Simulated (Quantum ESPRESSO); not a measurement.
# Energy-loss spectra of BeS at finite momentum, part 2 of 2

What would EELS show for BeS at finite q? The cell comes from an older database entry, whose edges can differ from later determinations, mostly by under a per cent.

Quantum ESPRESSO 7.5; DFT, PBE, plane waves with norm-conserving potentials (PseudoDojo), scalar-relativistic, Liouville-Lanczos linear response at finite momentum transfer.

So far. Step 2 (Ground state): There is a gap, 3.11 eV on this mesh (points off the mesh can give less).

The database entry behind the starting cell differs from later determinations by our own check (0.1 to 0.3 % short, probably kX units), so it need not match the best structure at ambient conditions.

## 4. Loss function, TDDFT (continued)

|q| = 0.30 Å⁻¹. The momentum lies along (1.00, 0.00, 0.00); sum at mesh points, not converged in k. Loss function −Im 1/ε(q,E), q = 0.30 Å⁻¹ against energy loss; read off at these points:

```tsv
energy loss (eV)	loss function −Im 1/ε(q,E), q = 0.30 Å⁻¹
0.0	0
2.0	0.00295
4.0	0.00661
6.0	0.0127
8.0	0.0352
10.0	0.212
12.0	0.346
14.0	0.527
16.0	0.852
18.0	1.50
20.0	2.51
21.0	2.75
22.0	2.55
24.0	1.53
26.0	0.817
28.0	0.453
30.0	0.268
32.0	0.170
34.0	0.115
36.0	0.0813
38.0	0.0596
40.0	0.0444
```

The loss function −Im 1/ε(q,E), q = 0.30 Å⁻¹ has its highest peak at 21.0 eV.

## 5. Loss function, RPA

Contents of eels.in:

```
&lr_input
  prefix = 'x'
  outdir = './tmp'
  restart = .false.
/
&lr_control
  calculator = 'lanczos'
  itermax = 300
  q1 = 0.16375
  q2 = 0.0
  q3 = 0.0
  approximation = 'RPA_with_CLFE'
  pseudo_hermitian = .true.
/
```

Contents of spectrum.in:

```
&lr_input
  prefix = 'x'
  outdir = './tmp'
  eels = .true.
  itermax0 = 300
  itermax = 20000
  extrapolation = 'osc'
  epsil = 0.02205
  units = 1
  start = 0.0
  end = 40
  increment = 0.08
/
```

Run with:

```
$ mpirun -n 4 turbo_eels.x -nk 4 -in eels.in
$ turbo_spectrum.x -in spectrum.in
```

Log:

```text
[banner, memory and clock lines left out]

     IMPORTANT: XC functional enforced from input :
     Exchange-correlation= PBE
                           (   1   4   3   4   0   0   0)
     Any further DFT definition will be discarded

     G-vector sticks info

     I. Timrov, N. Vast, R. Gebauer, and S. Baroni,
     Electron energy loss and inelastic x-ray scattering cross sections
     from time-dependent density-functional perturbation theory
     Phys. Rev. B 88, 064301 (2013); ibid. 91, 139901 (2015).

     I. Timrov, N. Vast, R. Gebauer, and S. Baroni,
[...]
Lanczos iteration:    299
     alpha(00000299)=  0.000000
     beta (00000299)= 48.163138
     gamma(00000299)= 48.163138
     z1=       1  0.000000000000000E+00  0.000000000000000E+00

     Lanczos iteration:    300
     alpha(00000300)=  0.000000
     beta (00000300)= 48.371577
     gamma(00000300)= 48.371577
     z1=       1 -0.293069391266300E-02 -0.231726191512148E-14
     End of Lanczos iterations

     Finished linear response calculation...

                                        0.00s GPU  (     150 calls)
                                        0.00s GPU  (    6150 calls)

     US routines

     EELS routines
                                        0.00s GPU  (     150 calls)
```

Elapsed: 2.5 min, on 4 MPI ranks of Arm Neoverse V1, shared host; peak memory 0.16 GiB.

Read-outs, printed or worked out from the files:

```
f-sum rule violated by                                    : 33.33 %
centre of weight of the strongest loss peak in the window : 21.15 eV
```

|q| = 0.30 Å⁻¹. The momentum lies along (1.00, 0.00, 0.00); sum at mesh points, not converged in k. Table of loss function −Im 1/ε(q,E), q = 0.30 Å⁻¹ by energy loss; read off at these points:

```tsv
energy loss (eV)	loss function −Im 1/ε(q,E), q = 0.30 Å⁻¹
0.0	0
1.0	0.00141
2.0	0.00289
3.0	0.00455
4.0	0.00651
5.0	0.00901
6.0	0.0125
7.0	0.0185
8.0	0.0351
9.0	0.131
10.0	0.217
11.0	0.287
12.0	0.359
13.0	0.441
14.0	0.544
15.0	0.678
16.0	0.858
17.0	1.10
18.0	1.43
19.0	1.83
20.0	2.22
21.0	2.44
21.2	2.45
22.0	2.34
23.0	1.97
24.0	1.54
25.0	1.16
26.0	0.873
27.0	0.664
28.0	0.514
29.0	0.404
30.0	0.323
31.0	0.263
32.0	0.216
33.0	0.179
34.0	0.149
35.0	0.125
36.0	0.105
37.0	0.0883
38.0	0.0742
39.0	0.0624
40.0	0.0524
```

The centre of weight of the strongest loss peak goes from 21.0 to 21.2 eV, at about the same cost.

## 6. What came out

- centre of weight of the strongest loss peak in the window (loss function, TDDFT, q = 0.30 per Å): 21.0 eV
- centre of weight of the strongest loss peak in the window (loss function, RPA, q = 0.30 per Å): 21.2 eV

**Reading.** The centre of weight of the loss peak changes by under 1 % in “loss function, RPA”. At q = 0.30 Å⁻¹ the loss function has distinct maxima near 21.0 eV. Heights and fine structure depend on the k-mesh and the broadening typed, and on the length of the Lanczos chain. The window ends at 40 eV, and stronger loss can lie above it. Excitons are missing, and the PBE gap shifts the onset of loss.

[Machine, clock, banner and «Message from routine» lines are left out of the logs.]

[Logs are printed without paths, hosts, clocks, repeated set-up lines and the standing remarks that a program may print on its own settings, such as how far it seeks lower states.]

[Hosts, paths, dates, database ids (printed as entryN), source tags and the programs' standing remarks are cut or masked in the printed files.]
